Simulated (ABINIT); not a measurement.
**BP (scaled on purpose to 0.92 of the tabulated volume): electron–phonon self-energy of the band edges in ABINIT**

Aim: the zero-point and thermal shift of the gap of BP (scaled on purpose to 0.92 of the tabulated volume) in non-adiabatic Allen–Heine–Cardona theory.

Main program and level: ABINIT 10.8.3; DFT LDA, scalar-relativistic, plane waves, PseudoDojo norm-conserving pseudopotentials.

**1. The structure**

The structure is cubic, space group F-43m (No. 216). The conventional cell has a = 4.414 Å, b = 4.414 Å, c = 4.414 Å, α = 90.00°, β = 90.00°, γ = 90.00°. Nearest to B lie 4 P at 1.91 Å. P has 4 B at 1.91 Å nearest. Farther neighbours are not listed.

**2. Ground state**

The ground state, with its potential written out for the Sternheimer part of the self-energy.

File gs.abi:

```
# ground state
tolvrs 1.0d-16
prtden 1
prtwf 1

# basis, mesh and filling
ecut 38.0
ngkpt 8 8 8
nshiftk 1
shiftk 0.0 0.0 0.0
istwfk *1
occopt 1
nband 4
nstep 100
diemac 9.0
prtebands 0
prtgsr 0

# cell and atoms
acell 3*1.0 Angstrom
rprim 
    -2.206804047 0.0 2.206804047
    0.0 2.206804047 2.206804047
    -2.206804047 2.206804047 0.0
ntypat 2
znucl 5 15
natom 2
typat 1 2
xred 
    0.0 0.0 0.0
    0.25 0.25 0.25
pp_dirpath "./pseudo"
pseudos "B.upf, P.upf"

prtpot 1
```

On the command line:

```sh
> OMP_NUM_THREADS=1 mpirun -n 4 abinit gs.abi > gs.log
```

Numbers of over 12 decimals in the logs are rounded to 6 here.

Log:

```text
- input  file    -> gs.abi
- output file    -> gs.abo
- root for input  files -> gsi
- root for output files -> gso

 Symmetries : space group F-4 3 m (#216); Bravais cF (face-center cubic)
================================================================================
 Values of the parameters that define the memory need of the present run
     intxc =       0    ionmov =       0      iscf =       7    lmnmax =       6
     lnmax =       6     mgfft =      36  mpssoang =       3    mqgrid =    3001
[...]
0.04688    0.09375    0.04688    0.02344    0.01172
           xangst      0.0000000000E+00  0.0000000000E+00  0.0000000000E+00
[...]
xcart      0.0000000000E+00  0.0000000000E+00  0.0000000000E+00
                      -2.0851276312E+00  2.0851276312E+00  2.0851276312E+00
             xred      0.0000000000E+00  0.0000000000E+00  0.0000000000E+00
                       2.5000000000E-01  2.5000000000E-01  2.5000000000E-01
            znucl        5.00000   15.00000

================================================================================
[key lines of the parts left out:]
pressure_GPa:   9.4719E+00
```

Run time: 4 s. Hardware: 4 MPI ranks of Arm Neoverse V1, shared host; peak memory 0.07 GiB; 16 s of CPU time.

Numbers from this step:

```yaml
free_energy: -270.6112 eV
volume_per_atom: 10.75 Å³
pressure: 9.472 GPa
```

The run ends at a pressure of 9.47 GPa.

**3. Linear response on the coarse mesh**

Phonons and first-order potentials on the 4×4×4 mesh, with the field response for the long-range dipole terms.

File dfpt.abi:

```
ndtset 9

# common to the responses
getwfk_filepath "gso_WFK"
nqpt 1
kptopt 3
rfphon 1
rfatpol 1 2
rfdir 1 1 1
tolvrs 1.0d-08
prtpot 1
prtwf 0
prepgkk 0

# d/dk
qpt1 0.0 0.0 0.0
kptopt1 2
rfphon1 0
rfelfd1 2
iscf1 -3
tolvrs1 0.0
tolwfr1 1.0d-18
prtwf1 1
prtpot1 0

# zone centre: displacements and field
qpt2 0.0 0.0 0.0
kptopt2 2
rfelfd2 3
getddk2 1

# the other wavevectors
qpt3 0.25 0.0 0.0
qpt4 0.5 0.0 0.0
qpt5 0.25 0.25 0.0
qpt6 0.5 0.25 0.0
qpt7 -0.25 0.25 0.0
qpt8 0.5 0.5 0.0
qpt9 -0.25 0.5 0.25
getwfq_filepath3 "gso_WFK"
getwfq_filepath4 "gso_WFK"
getwfq_filepath5 "gso_WFK"
getwfq_filepath6 "gso_WFK"
getwfq_filepath7 "gso_WFK"
getwfq_filepath8 "gso_WFK"
getwfq_filepath9 "gso_WFK"

# basis, mesh and filling
ecut 38.0
ngkpt 8 8 8
nshiftk 1
shiftk 0.0 0.0 0.0
istwfk *1
occopt 1
nband 4
nstep 100
diemac 9.0
prtebands 0
prtgsr 0

# cell and atoms
acell 3*1.0 Angstrom
rprim 
    -2.206804047 0.0 2.206804047
    0.0 2.206804047 2.206804047
    -2.206804047 2.206804047 0.0
ntypat 2
znucl 5 15
natom 2
typat 1 2
xred 
    0.0 0.0 0.0
    0.25 0.25 0.25
pp_dirpath "./pseudo"
pseudos "B.upf, P.upf"
```

On the command line:

```sh
> OMP_NUM_THREADS=1 mpirun -n 4 abinit dfpt.abi > dfpt.log
```

Log:

```text
- input  file    -> dfpt.abi
- output file    -> dfpt.abo
- root for input  files -> dfpti
- root for output files -> dfpto

 DATASET    1 : space group F-4 3 m (#216); Bravais cF (face-center cubic)
================================================================================
 Values of the parameters that define the memory need for DATASET  1 (RF).
     intxc =       0      iscf =      -3    lmnmax =       6     lnmax =       6
     mgfft =      36  mpssoang =       3    mqgrid =    3001     natom =       2
[...]
[...]
                       outvars : Printing only first  50 k-points.
           xangst      0.0000000000E+00  0.0000000000E+00  0.0000000000E+00
[...]
xcart      0.0000000000E+00  0.0000000000E+00  0.0000000000E+00
                      -2.0851276312E+00  2.0851276312E+00  2.0851276312E+00
             xred      0.0000000000E+00  0.0000000000E+00  0.0000000000E+00
                       2.5000000000E-01  2.5000000000E-01  2.5000000000E-01
            znucl        5.00000   15.00000

================================================================================
```

It took 13 min on 4 MPI ranks; peak memory 0.13 GiB.

ε∞:

```
9.45 0.00 0.00
0.00 9.45 0.00
0.00 0.00 9.45
```

The ε∞ is isotropic, 9.45.

**4. Bands for the sum, k-mesh 4×4×4**

The sum over wavevectors needs wavefunctions at k + q, with a few empty bands.

File nscf4_14.abi:

```
# bands on the mesh of the sum
iscf -2
getden_filepath "gso_DEN"
tolwfr 1.0d-16
nbdbuf 4
prtwf 1

# basis, mesh and filling
ecut 38.0
ngkpt 4 4 4
nshiftk 1
shiftk 0.0 0.0 0.0
istwfk *1
occopt 1
nband 18
nstep 100
diemac 9.0
prtebands 0
prtgsr 0

# cell and atoms
acell 3*1.0 Angstrom
rprim 
    -2.206804047 0.0 2.206804047
    0.0 2.206804047 2.206804047
    -2.206804047 2.206804047 0.0
ntypat 2
znucl 5 15
natom 2
typat 1 2
xred 
    0.0 0.0 0.0
    0.25 0.25 0.25
pp_dirpath "./pseudo"
pseudos "B.upf, P.upf"
```

On the command line:

```sh
> OMP_NUM_THREADS=1 mpirun -n 4 abinit nscf4_14.abi > nscf4_14.log
```

Log:

```text
- input  file    -> nscf4_14.abi
- output file    -> nscf4_14.abo
- root for input  files -> nscf4_14i
- root for output files -> nscf4_14o

 Symmetries : space group F-4 3 m (#216); Bravais cF (face-center cubic)
================================================================================
 Values of the parameters that define the memory need of the present run
     intxc =       0    ionmov =       0      iscf =      -2    lmnmax =       6
     lnmax =       6     mgfft =      36  mpssoang =       3    mqgrid =    3001
[...]
typat      1  2
              wtk        0.01563    0.12500    0.06250    0.09375    0.37500    0.18750
                         0.04688    0.09375
           xangst      0.0000000000E+00  0.0000000000E+00  0.0000000000E+00
[...]
xcart      0.0000000000E+00  0.0000000000E+00  0.0000000000E+00
                      -2.0851276312E+00  2.0851276312E+00  2.0851276312E+00
             xred      0.0000000000E+00  0.0000000000E+00  0.0000000000E+00
                       2.5000000000E-01  2.5000000000E-01  2.5000000000E-01
            znucl        5.00000   15.00000

================================================================================
```

Run time: 3.4 s. Hardware: 4 MPI ranks; peak memory 0.07 GiB; 13 s of CPU time.

This step gave:

| Quantity | Value |
| --- | --- |
| gap on the mesh of this run | 1.166 eV |

**5. Self-energy, k-mesh 4×4×4, fine mesh 4×4×4**

The Fan–Migdal and Debye–Waller terms at the band edges. High empty bands enter by the Sternheimer equation, and the divergence of polar coupling at the zone centre is integrated analytically.

File eph_q4.abi:

```
# electron-phonon self-energy
optdriver 7
eph_task 4
getddb_filepath "merged_DDB"
getdvdb_filepath "merged_DVDB"
getwfk_filepath "nscf4_14o_WFK"
getpot_filepath "gso_POT"
ddb_ngqpt 4 4 4
eph_ngqpt_fine 4 4 4
eph_stern 1
eph_intmeth 1
zcut 0.01 eV
tmesh 0.0 100.0 9
gw_qprange 0
symsigma 1
eph_frohl_ntheta 12
nfreqsp 241
freqspmax 2.4 eV
prtphdos 0
mixprec 1
boxcutmin 1.1
tolwfr 1.0d-14

# basis, mesh and filling
ecut 38.0
ngkpt 4 4 4
nshiftk 1
shiftk 0.0 0.0 0.0
istwfk *1
occopt 1
nband 14
nstep 100
diemac 9.0
prtebands 0
prtgsr 0

# cell and atoms
acell 3*1.0 Angstrom
rprim 
    -2.206804047 0.0 2.206804047
    0.0 2.206804047 2.206804047
    -2.206804047 2.206804047 0.0
ntypat 2
znucl 5 15
natom 2
typat 1 2
xred 
    0.0 0.0 0.0
    0.25 0.25 0.25
pp_dirpath "./pseudo"
pseudos "B.upf, P.upf"
```

File mrgddb.in:

```
merged_DDB
merged
8
dfpto_DS2_DDB
dfpto_DS3_DDB
dfpto_DS4_DDB
dfpto_DS5_DDB
dfpto_DS6_DDB
dfpto_DS7_DDB
dfpto_DS8_DDB
dfpto_DS9_DDB
```

File mrgdv.in:

```
merged_DVDB
merged
28
dfpto_DS2_POT1
dfpto_DS2_POT4
dfpto_DS3_POT1
dfpto_DS3_POT2
dfpto_DS3_POT4
dfpto_DS3_POT5
dfpto_DS4_POT1
dfpto_DS4_POT2
dfpto_DS4_POT4
dfpto_DS4_POT5
dfpto_DS5_POT1
dfpto_DS5_POT4
dfpto_DS6_POT1
dfpto_DS6_POT2
dfpto_DS6_POT3
dfpto_DS6_POT4
dfpto_DS6_POT5
dfpto_DS6_POT6
dfpto_DS7_POT1
dfpto_DS7_POT3
dfpto_DS7_POT4
dfpto_DS7_POT6
dfpto_DS8_POT1
dfpto_DS8_POT4
dfpto_DS9_POT1
dfpto_DS9_POT2
dfpto_DS9_POT4
dfpto_DS9_POT5
```

On the command line:

```sh
> OMP_NUM_THREADS=1 mpirun -n 4 abinit eph_q4.abi > eph_q4.log
```

Log:

```text
- input  file    -> eph_q4.abi
- output file    -> eph_q4.abo
- root for input  files -> eph_q4i
- root for output files -> eph_q4o

 Symmetries : space group F-4 3 m (#216); Bravais cF (face-center cubic)
================================================================================
 Values of the parameters that define the memory need of the present run
     intxc =       0    ionmov =       0      iscf =       7    lmnmax =       6
     lnmax =       6     mgfft =      18  mpssoang =       3    mqgrid =    3001
[...]
tolwfr      1.00000000E-14
            tmesh      0.00000000E+00  1.00000000E+02  9.00000000E+00
            typat      1  2
           xangst      0.0000000000E+00  0.0000000000E+00  0.0000000000E+00
[...]
xcart      0.0000000000E+00  0.0000000000E+00  0.0000000000E+00
                      -2.0851276312E+00  2.0851276312E+00  2.0851276312E+00
             xred      0.0000000000E+00  0.0000000000E+00  0.0000000000E+00
                       2.5000000000E-01  2.5000000000E-01  2.5000000000E-01
             zcut      3.67493222E-04 Hartree
            znucl        5.00000   15.00000

================================================================================
```

Elapsed: 4.8 s, on 4 MPI ranks; peak memory 0.08 GiB.

Bands 1 to 4 are filled. Self energy, by row:

```tsv
T (K)	k1	k2	k3	band	E_KS (eV)	E_QP (eV)	E_QP - E_KS (eV)	Re Sigma(E_KS) (eV)	Im Sigma(E_KS) (eV)	Z	Fan-Migdal (eV)	Debye-Waller (eV)
0	0	0	0	2	8.261	8.298	0.037	0.054	0	0.681	-0.729	0.782
0	0	0	0	3	8.261	8.298	0.037	0.054	0	0.681	-0.729	0.782
0	0	0	0	4	8.261	8.298	0.037	0.054	0	0.681	-0.729	0.782
0	0	0	0	5	11.79	11.75	-0.039	-0.05	-0.001	0.779	-0.44	0.39
0	0	0	0	6	11.79	11.75	-0.039	-0.05	-0.001	0.779	-0.44	0.39
0	0	0	0	7	11.79	11.75	-0.039	-0.05	-0.001	0.779	-0.44	0.39
300	0	0	0	2	8.261	8.3	0.039	0.058	-0.001	0.669	-0.992	1.05
300	0	0	0	3	8.261	8.3	0.039	0.058	-0.001	0.669	-0.992	1.05
300	0	0	0	4	8.261	8.3	0.039	0.058	-0.001	0.669	-0.992	1.05
300	0	0	0	5	11.79	11.75	-0.04	-0.052	-0.001	0.764	-0.6	0.548
300	0	0	0	6	11.79	11.75	-0.04	-0.052	-0.001	0.764	-0.6	0.548
300	0	0	0	7	11.79	11.75	-0.04	-0.052	-0.001	0.764	-0.6	0.548
600	0	0	0	2	8.261	8.309	0.048	0.078	-0.001	0.612	-1.569	1.647
600	0	0	0	3	8.261	8.309	0.048	0.078	-0.001	0.612	-1.569	1.647
600	0	0	0	4	8.261	8.309	0.048	0.078	-0.001	0.612	-1.569	1.647
600	0	0	0	5	11.79	11.74	-0.048	-0.068	-0.002	0.704	-0.955	0.887
600	0	0	0	6	11.79	11.74	-0.048	-0.068	-0.002	0.704	-0.955	0.887
600	0	0	0	7	11.79	11.74	-0.048	-0.068	-0.002	0.704	-0.955	0.887
0	0.5	0.5	0	3	3.858	3.873	0.015	0.017	-0.001	0.868	-0.468	0.485
0	0.5	0.5	0	4	3.858	3.873	0.015	0.017	-0.001	0.868	-0.468	0.485
0	0.5	0.5	0	5	9.427	9.382	-0.045	-0.058	-0.003	0.773	-0.146	0.088
300	0.5	0.5	0	3	3.858	3.882	0.024	0.028	-0.002	0.852	-0.627	0.655
300	0.5	0.5	0	4	3.858	3.882	0.024	0.028	-0.002	0.852	-0.627	0.655
300	0.5	0.5	0	5	9.427	9.381	-0.046	-0.062	-0.004	0.745	-0.195	0.133
600	0.5	0.5	0	3	3.858	3.897	0.039	0.049	-0.002	0.801	-0.983	1.031
600	0.5	0.5	0	4	3.858	3.897	0.039	0.049	-0.002	0.801	-0.983	1.031
600	0.5	0.5	0	5	9.427	9.375	-0.052	-0.079	-0.005	0.659	-0.304	0.226
```

Non-adiabatic Allen-Heine-Cardona theory, fixed cell. The shift of the fundamental gap, on the mass shell by temperature:

```tsv
temperature (K)	shift of the fundamental gap, on the mass shell (meV)
0	-112
100	-112
200	-114
300	-120
400	-131
500	-142
600	-157
700	-171
800	-187
```

**6. The electron–phonon self-energy, k-mesh 8×8×8, fine mesh 8×8×8**

A denser mesh for the sum, with the potentials interpolated from the coarse one.

eph_q8.abi, as its differences from eph_q4.abi of step 5:

```diff
@@ -5,6 +5,6 @@
 getdvdb_filepath "merged_DVDB"
-getwfk_filepath "nscf4_14o_WFK"
+getwfk_filepath "nscf8_14o_WFK"
 getpot_filepath "gso_POT"
 ddb_ngqpt 4 4 4
-eph_ngqpt_fine 4 4 4
+eph_ngqpt_fine 8 8 8
 eph_stern 1
@@ -25,3 +25,3 @@
 ecut 38.0
-ngkpt 4 4 4
+ngkpt 8 8 8
 nshiftk 1
```

On the command line:

```sh
> OMP_NUM_THREADS=1 mpirun -n 4 abinit eph_q8.abi > eph_q8.log
```

Log:

```text
- input  file    -> eph_q8.abi
- output file    -> eph_q8.abo
- root for input  files -> eph_q8i
- root for output files -> eph_q8o

 Symmetries : space group F-4 3 m (#216); Bravais cF (face-center cubic)
================================================================================
 Values of the parameters that define the memory need of the present run
     intxc =       0    ionmov =       0      iscf =       7    lmnmax =       6
     lnmax =       6     mgfft =      18  mpssoang =       3    mqgrid =    3001
[...]
tolwfr      1.00000000E-14
            tmesh      0.00000000E+00  1.00000000E+02  9.00000000E+00
            typat      1  2
           xangst      0.0000000000E+00  0.0000000000E+00  0.0000000000E+00
[...]
xcart      0.0000000000E+00  0.0000000000E+00  0.0000000000E+00
                      -2.0851276312E+00  2.0851276312E+00  2.0851276312E+00
             xred      0.0000000000E+00  0.0000000000E+00  0.0000000000E+00
                       2.5000000000E-01  2.5000000000E-01  2.5000000000E-01
             zcut      3.67493222E-04 Hartree
            znucl        5.00000   15.00000

================================================================================
```

Wall time 13 s (4 MPI ranks); peak memory 0.09 GiB; 51 s of CPU time.

Bands 1 to 4 are filled; E_QP and Z are left blank where the level sits near a pole and the linearised equation fails. Self energy, by row:

```tsv
T (K)	k1	k2	k3	band	E_KS (eV)	E_QP (eV)	E_QP - E_KS (eV)	Re Sigma(E_KS) (eV)	Im Sigma(E_KS) (eV)	Z	Fan-Migdal (eV)	Debye-Waller (eV)
0	0	0	0	2	8.261	8.313	0.052	0.057	-0.001	0.901	-0.739	0.796
0	0	0	0	3	8.261	8.313	0.052	0.057	-0.001	0.901	-0.739	0.796
0	0	0	0	4	8.261	8.313	0.052	0.057	-0.001	0.901	-0.739	0.796
0	0	0	0	5	11.79	-	-	-0.131	-0.029	-	-0.529	0.398
0	0	0	0	6	11.79	-	-	-0.131	-0.029	-	-0.529	0.398
0	0	0	0	7	11.79	-	-	-0.131	-0.029	-	-0.529	0.398
300	0	0	0	2	8.261	8.32	0.059	0.066	-0.001	0.888	-1.036	1.102
300	0	0	0	3	8.261	8.32	0.059	0.066	-0.001	0.888	-1.036	1.102
300	0	0	0	4	8.261	8.32	0.059	0.066	-0.001	0.888	-1.036	1.102
300	0	0	0	5	11.79	11.67	-0.118	-0.128	-0.062	0.924	-0.706	0.578
300	0	0	0	6	11.79	11.67	-0.118	-0.128	-0.062	0.924	-0.706	0.578
300	0	0	0	7	11.79	11.67	-0.118	-0.128	-0.062	0.924	-0.706	0.578
600	0	0	0	2	8.261	8.34	0.079	0.093	-0.001	0.849	-1.655	1.748
600	0	0	0	3	8.261	8.34	0.079	0.093	-0.001	0.849	-1.655	1.748
600	0	0	0	4	8.261	8.34	0.079	0.093	-0.001	0.849	-1.655	1.748
600	0	0	0	5	11.79	-	-	-0.128	-0.128	-	-1.072	0.944
600	0	0	0	6	11.79	-	-	-0.128	-0.128	-	-1.072	0.944
600	0	0	0	7	11.79	-	-	-0.128	-0.128	-	-1.072	0.944
0	0.375	0.375	0	3	4.234	-	-	0.031	-0.13	-	-0.474	0.506
0	0.375	0.375	0	4	4.234	-	-	0.031	-0.13	-	-0.474	0.506
0	0.375	0.375	0	5	9.408	9.364	-0.044	-0.049	-0.001	0.9	-0.257	0.208
300	0.375	0.375	0	3	4.234	-	-	0.038	-0.149	-	-0.667	0.705
300	0.375	0.375	0	4	4.234	-	-	0.038	-0.149	-	-0.667	0.705
300	0.375	0.375	0	5	9.408	9.359	-0.049	-0.054	-0.003	0.92	-0.358	0.305
600	0.375	0.375	0	3	4.234	-	-	0.048	-0.208	-	-1.075	1.123
600	0.375	0.375	0	4	4.234	-	-	0.048	-0.208	-	-1.075	1.123
600	0.375	0.375	0	5	9.408	9.343	-0.065	-0.07	-0.006	0.929	-0.571	0.501
```

Non-adiabatic Allen-Heine-Cardona theory, fixed cell. Table of shift of the fundamental gap, on the mass shell by temperature:

```tsv
temperature (K)	shift of the fundamental gap, on the mass shell (meV)
0	-106
100	-108
200	-112
300	-120
400	-132
500	-147
600	-163
700	-181
800	-199
```

On the mass shell the zero-point shift moves by +6 meV from the mesh before. The band edge has moved to another point of the mesh, so part of the change comes from another state.

**7. Self-energy, k-mesh 16×16×16, fine mesh 16×16×16**

A denser mesh for the sum, with the potentials interpolated from the coarse one.

eph_q16.abi, as its differences from eph_q8.abi of step 6:

```diff
@@ -5,6 +5,6 @@
 getdvdb_filepath "merged_DVDB"
-getwfk_filepath "nscf8_14o_WFK"
+getwfk_filepath "nscf16_14o_WFK"
 getpot_filepath "gso_POT"
 ddb_ngqpt 4 4 4
-eph_ngqpt_fine 8 8 8
+eph_ngqpt_fine 16 16 16
 eph_stern 1
@@ -25,3 +25,3 @@
 ecut 38.0
-ngkpt 8 8 8
+ngkpt 16 16 16
 nshiftk 1
```

On the command line:

```sh
> OMP_NUM_THREADS=1 mpirun -n 4 abinit eph_q16.abi > eph_q16.log
```

Log:

```text
- input  file    -> eph_q16.abi
- output file    -> eph_q16.abo
- root for input  files -> eph_q16i
- root for output files -> eph_q16o

 Symmetries : space group F-4 3 m (#216); Bravais cF (face-center cubic)
================================================================================
 Values of the parameters that define the memory need of the present run
     intxc =       0    ionmov =       0      iscf =       7    lmnmax =       6
     lnmax =       6     mgfft =      18  mpssoang =       3    mqgrid =    3001
[...]
tolwfr      1.00000000E-14
            tmesh      0.00000000E+00  1.00000000E+02  9.00000000E+00
            typat      1  2
           xangst      0.0000000000E+00  0.0000000000E+00  0.0000000000E+00
[...]
xcart      0.0000000000E+00  0.0000000000E+00  0.0000000000E+00
                      -2.0851276312E+00  2.0851276312E+00  2.0851276312E+00
             xred      0.0000000000E+00  0.0000000000E+00  0.0000000000E+00
                       2.5000000000E-01  2.5000000000E-01  2.5000000000E-01
             zcut      3.67493222E-04 Hartree
            znucl        5.00000   15.00000

================================================================================
```

The job ended after 61 s (4 MPI ranks; peak memory 0.11 GiB).

Bands 1 to 4 are filled; E_QP and Z are left blank where the level sits near a pole and the linearised equation fails. Self energy, by row:

```tsv
T (K)	k1	k2	k3	band	E_KS (eV)	E_QP (eV)	E_QP - E_KS (eV)	Re Sigma(E_KS) (eV)	Im Sigma(E_KS) (eV)	Z	Fan-Migdal (eV)	Debye-Waller (eV)
0	0	0	0	2	8.261	8.316	0.055	0.059	-0.001	0.927	-0.741	0.801
0	0	0	0	3	8.261	8.316	0.055	0.059	-0.001	0.927	-0.741	0.801
0	0	0	0	4	8.261	8.316	0.055	0.059	-0.001	0.927	-0.741	0.801
0	0	0	0	5	11.79	11.78	-0.011	-0.014	-0.09	0.768	-0.414	0.401
0	0	0	0	6	11.79	11.78	-0.011	-0.014	-0.09	0.768	-0.414	0.401
0	0	0	0	7	11.79	11.78	-0.011	-0.014	-0.09	0.768	-0.414	0.401
300	0	0	0	2	8.261	8.323	0.062	0.069	-0.001	0.899	-1.068	1.137
300	0	0	0	3	8.261	8.323	0.062	0.069	-0.001	0.899	-1.068	1.137
300	0	0	0	4	8.261	8.323	0.062	0.069	-0.001	0.899	-1.068	1.137
300	0	0	0	5	11.79	-	-	-0.017	-0.106	-	-0.614	0.597
300	0	0	0	6	11.79	-	-	-0.017	-0.106	-	-0.614	0.597
300	0	0	0	7	11.79	-	-	-0.017	-0.106	-	-0.614	0.597
600	0	0	0	2	8.261	8.339	0.078	0.097	-0.004	0.8	-1.72	1.818
600	0	0	0	3	8.261	8.339	0.078	0.097	-0.004	0.8	-1.72	1.818
600	0	0	0	4	8.261	8.339	0.078	0.097	-0.004	0.8	-1.72	1.818
600	0	0	0	5	11.79	-	-	-0.027	-0.156	-	-1.01	0.983
600	0	0	0	6	11.79	-	-	-0.027	-0.156	-	-1.01	0.983
600	0	0	0	7	11.79	-	-	-0.027	-0.156	-	-1.01	0.983
0	0.4375	0.4375	0	3	3.953	3.943	-0.009	-0.015	-0.024	0.625	-0.514	0.499
0	0.4375	0.4375	0	4	3.953	3.943	-0.009	-0.015	-0.024	0.625	-0.514	0.499
0	0.4375	0.4375	0	5	9.36	9.321	-0.04	-0.042	0	0.955	-0.196	0.154
300	0.4375	0.4375	0	3	3.953	3.951	-0.002	-0.003	-0.034	0.617	-0.717	0.714
300	0.4375	0.4375	0	4	3.953	3.951	-0.002	-0.003	-0.034	0.617	-0.717	0.714
300	0.4375	0.4375	0	5	9.36	9.315	-0.046	-0.049	-0.001	0.943	-0.285	0.237
600	0.4375	0.4375	0	3	3.953	3.961	0.008	0.013	-0.059	0.619	-1.133	1.146
600	0.4375	0.4375	0	4	3.953	3.961	0.008	0.013	-0.059	0.619	-1.133	1.146
600	0.4375	0.4375	0	5	9.36	9.296	-0.064	-0.069	-0.002	0.932	-0.465	0.397
```

Non-adiabatic Allen-Heine-Cardona theory, fixed cell. Shift of the fundamental gap, on the mass shell against temperature:

```tsv
temperature (K)	shift of the fundamental gap, on the mass shell (meV)
0	-101
100	-102
200	-107
300	-118
400	-131
500	-148
600	-166
700	-186
800	-206
```

On the mass shell the zero-point shift moves by +5 meV from the mesh before. The band edge has moved to another point of the mesh, so part of the change comes from another state.

(Part 1 of 2 ends here.)

[Launcher and loader lines and one remark on files are left out of these logs.]

[Logs are printed without paths, hosts, clocks, repeated set-up lines and the standing remarks that a program may print on its own settings, such as how far it seeks lower states.]

[Hosts, paths, dates, database ids (printed as entryN), source tags and the programs' standing remarks are cut or masked in the printed files.]
